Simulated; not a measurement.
# The vacancy V_O in ZrO2 (P2_1/c) at charge +1, part 2 of 2

One charge state (+1) of a vacancy in ZrO2 (P2_1/c), run in a cell of 384 host atoms with 1 O taken out.

Plane-wave PAW DFT, PBEsol; relaxation and single points of a defect supercell at fixed charge in a uniform background.

So far. Step 3 (Single point): The largest moments in the atoms' spheres: Zr4 0.07, Zr348 0.06, Zr250 0.04, O360 0.01, O72 0.01, O269 0.01 μB.

## (4) Single point on the relaxed structure

Level of this step: plane-wave PAW DFT, PBEsol; single point of a supercell at fixed charge in a uniform background; PAW set soft_1.

The energy is taken again at one point at (¼, ¼, ¼), on the same structure. This run also reports how far each state near the gap is spread, and the spin density at the nuclei.

The sampling is now one point at (¼, ¼, ¼).

Contents of qp1_M1.quarter/input.yaml:

```yaml
crystal:
  checkpoint: "../qp1_M1.relax.run"
  host: checkpoint
total_charge: 1
basis:
  ecutwfc: 420
  xc_grid: 2
hamiltonian:
  xc: pbesol
  pseudopotentials: { kind: paw, paw: { folder: soft_1 }, xc_functional: pbe }
kpoints:
  mp_grid: { grid: [1, 1, 1], shift: [0.25, 0.25, 0.25] }
magnetization:
  spin_polarized: true
  initial_magnetization: 1
  spin_locking: { lock_magnetization: hard }
scf:
  occupations: { method: fixed }
  max_iter: 80
output:
  forces: true
  charged_corrections:
    epsilon: [[5.4, 0.0, 0.17], [0.0, 5.46, 0.0], [0.17, 0.0, 5.07]]
    static_epsilon: [[23.33, 0.0, 1.23], [0.0, 21.49, 0.0], [1.23, 0.0, 17.1]]
    defect_position: [0.501218, 0.477831, 0.558376]
  eigenvalues: true
  eigenstates: { localisation: true }
  efg: {}
checkpoint:
  read: "../qp1_M1.relax.run"
  write: "../qp1_M1.quarter.run"
  compress: false
  write_wavefunctions: false
  write_every: 100000
```

Launch:

```sh
$ dft run input.yaml --threads 32 --pin off --max-ram 84787MiB --backend cuda --events-out ev --progress --plain --runs-dir out --max-vram 78GiB
```

Numbers of over 12 decimals in the logs are rounded to 6 here.

What it wrote:

```text
[...]
Zr: output.efg is read without spin–orbit coupling, which moves field gradients at and beside such atoms by some per cent and up to a factor of two; PAW files take it under magnetization.noncollinear and magnetization.spin_orbit
[...]
GPU FFT provider: cuFFT
GPU libraries: cuBLAS 13.8.1, cuFFT 12.4.0, cuSOLVER 12.3.2
[...]
Crystal: 383 atoms, lattice volume = 4465.227 Å³
Basis set: ecut = 420 eV, 87257 PW (Γ), exchange–correlation on 256×240×256 points (8 copies of the dense FFT grid, shifted against one another)
Bands: 1916, of which v1, the nominal top of the filled ones, is band 1533 counted from 1 (1532 counted from 0)
Symmetry: 1 space group operations
[...]
k-points: 1
[...]
GPU buffer pool allocated for 1966080 grid points (all kernels)
[...]
Absolute magnetization: 1.0452 μB (∫|ρ↑−ρ↓|, with the PAW one-centre terms)
[...]
Per-site moments (μB) at R_I (Å): [(8.042155406479443e-5, 0.843000), (5.715435160866913e-5, 0.844115), (2.2749002149852093e-5, 0.845651), [... 6 left out ...]
Free energy (F): -672191.955154 eV
[...]
Internal energy: -672191.955154 eV  (E = F + TS)
E sigma→0 (E₀):  -672191.955154 eV
Fermi energy:    12.859760 (↑ 12.859760, ↓ 10.345888) eV
[...]
--- Forces (eV/Å), atoms counted from 1 ---
  atom   1  Zr    -0.00234363     0.00250468    -0.00222732
  atom   2  Zr    -0.00203919    -0.00367983    -0.00225363
  [... 1 atom left out ...]
  atom   4  Zr    -0.00361066     0.00042378    -0.00568425
  [... 2 atoms left out ...]
  [... 377 more lines of this table ...]
  max |Σ_I F_I| component: 4.05e-5 eV/Å
--- PAW observables at the nuclei: V_zz in 10²¹ V/m², potentials from the cell's mean, atoms counted from 1 ---
  [...]
--- Band table (eV) ---
[...]
[key lines of the parts left out:]
SCF converged after 4 iterations
Magnetization: 1.0000 μB (1533.0000 up, 1532.0000 down)
```

It took 40 s on 1 × NVIDIA GB200 with 32 threads of Arm Neoverse V2, shared host; peak memory 7.4 GiB; 13 min of CPU time.

Under PBEsol at one point at (¼, ¼, ¼) the largest force component on this structure is 0.01 eV/Å.

States next to the filling edge at the first k-point, on the run's own zero (eigenstates.tsv). The participation number counts the atoms that a state is spread over, of 383; bands count from 0.

| spin | band | energy (eV) | occupation | participation | largest share on | share |
| --- | --- | --- | --- | --- | --- | --- |
| down | 1526 | 10.306 | 1.00 | 93.4 | O117 | 0.03 |
| down | 1527 | 10.308 | 1.00 | 112.0 | O162 | 0.02 |
| down | 1528 | 10.318 | 1.00 | 73.8 | O66 | 0.03 |
| down | 1529 | 10.329 | 1.00 | 107.6 | O188 | 0.02 |
| down | 1530 | 10.338 | 1.00 | 107.6 | O216 | 0.02 |
| down | 1531 | 10.346 | 1.00 | 105.5 | O305 | 0.02 |
| down | 1532 | 13.847 | 0.00 | 9.9 | Zr4 | 0.20 |
| down | 1533 | 14.128 | 0.00 | 196.9 | Zr250 | 0.02 |
| down | 1534 | 14.137 | 0.00 | 218.7 | Zr206 | 0.01 |
| down | 1535 | 14.168 | 0.00 | 239.6 | Zr147 | 0.01 |
| down | 1536 | 14.180 | 0.00 | 251.2 | Zr11 | 0.01 |
| up | 1527 | 10.308 | 1.00 | 110.8 | O162 | 0.02 |
| up | 1528 | 10.318 | 1.00 | 73.6 | O66 | 0.03 |
| up | 1529 | 10.328 | 1.00 | 107.6 | O188 | 0.02 |
| up | 1530 | 10.337 | 1.00 | 107.6 | O216 | 0.02 |
| up | 1531 | 10.346 | 1.00 | 105.0 | O305 | 0.02 |
| up | 1532 | 12.860 | 1.00 | 8.6 | Zr4 | 0.22 |
| up | 1533 | 14.121 | 0.00 | 180.2 | Zr250 | 0.03 |
| up | 1534 | 14.133 | 0.00 | 218.5 | Zr206 | 0.01 |
| up | 1535 | 14.162 | 0.00 | 211.1 | Zr250 | 0.02 |
| up | 1536 | 14.175 | 0.00 | 251.2 | Zr103 | 0.01 |
| up | 1537 | 14.228 | 0.00 | 111.9 | Zr4 | 0.05 |

Under PBEsol at one point at (¼, ¼, ¼), the highest filled state is spin up, spread over 9 of 383 atoms, and the lowest empty one, 0.99 eV above it, is spin down, spread over 10 of 383 atoms.

The largest moments in the atoms' spheres: Zr4 0.07, Zr348 0.06, Zr250 0.04, O360 0.01, O72 0.01, O269 0.01 μB.

Isotropic hyperfine couplings from the contact spin densities (Fermi contact term with core polarisation, no dipolar part), the largest:

```csv
atom,isotope,distance from the centre (Å),contact spin density (e/Å³),A (MHz)
Zr4,91Zr,2.17,1.23,-76.3
Zr250,91Zr,2.16,1.01,-62.4
Zr348,91Zr,2.23,0.520,-32.2
O269,17O,4.25,0.155,-14.0
Zr341,91Zr,4.25,0.128,-7.9
Zr103,91Zr,4.54,0.0929,-5.7
O72,17O,2.65,0.0631,-5.7
O364,17O,4.20,0.0608,-5.5
O356,17O,2.74,0.0520,-4.7
O360,17O,2.36,0.0437,-3.9
```

From the caveats of place-levels on the PBEsol run of this state at one point at (¼, ¼, ¼), each cut to its opening words:

- charge +1 (1 μB): how wide its charge is, is not read beside other atoms or cores, and a band state would take no correction
- charge +1 (1 μB): flagged: stability check not made

## (5) Outcome

```yaml
charge: +1
total_moment: 1.00 μB, locked in the input
energy_gained_in_the_first_finished_relaxation_of_this_state_as_set_up: 5.59 eV, from the randomly displaced start
largest_displacement_from_the_ideal_sites: 0.18 Å
atoms_nearest_to_the_centre: Zr 2.16, Zr 2.17, Zr 2.23, O 2.36, O 2.51, O 2.65 Å
correction_by_place_levels_image_charge_and_alignment_pbesol: 0.04 eV
largest_moment_in_an_atom_s_sphere: 0.07 μB on Zr4, 2.2 Å from the centre
highest_filled_state_at_the_first_k_point: spin up, spread over 9 of 383 atoms
lowest_empty_state_at_the_first_k_point: 0.99 eV above it, spin down, spread over 10 of 383 atoms
largest_moment_in_an_atom_s_sphere: 0.07 μB on Zr4, 2.2 Å from the centre
largest_contact_hyperfine_coupling: -76 MHz (91Zr, Zr4)
```

**Reading.** At charge +1 the cell relaxes by 5.59 eV from its start (a figure that depends in part on that start) in its first finished relaxation; after the last one (PBEsol) atoms stand up to 0.18 Å from the ideal sites; at the first k-point the highest filled state is spread over 9 of 383 atoms and the lowest empty one lies 0.99 eV above it. place-levels (PBEsol) holds charge +1 at 1 μB, and puts (+1/0) at 3.03 eV above the valence top, with a gap of 3.60 eV. The energy fell by 5.588 eV from the randomly displaced start; against the sites as typed, O360 ends farthest off, by 0.18 Å. Keep in mind: one k-point off the zone centre stands for the whole zone; PBEsol makes the gap too small and tends to spread out bound carriers.

[Logs are printed without paths, hosts, clocks, repeated set-up lines and the standing remarks that a program may print on its own settings, such as how far it seeks lower states.]

[Hosts, paths, dates, database ids (printed as entryN), source tags and the programs' standing remarks are cut or masked in the printed files.]

[A defect's name tells the site on which it was built; relaxed atoms can leave that site.]

[For some hosts the program warned that the k-mesh of the response run may be too coarse for force constants and the static dielectric constant; such warnings are not shown here.]
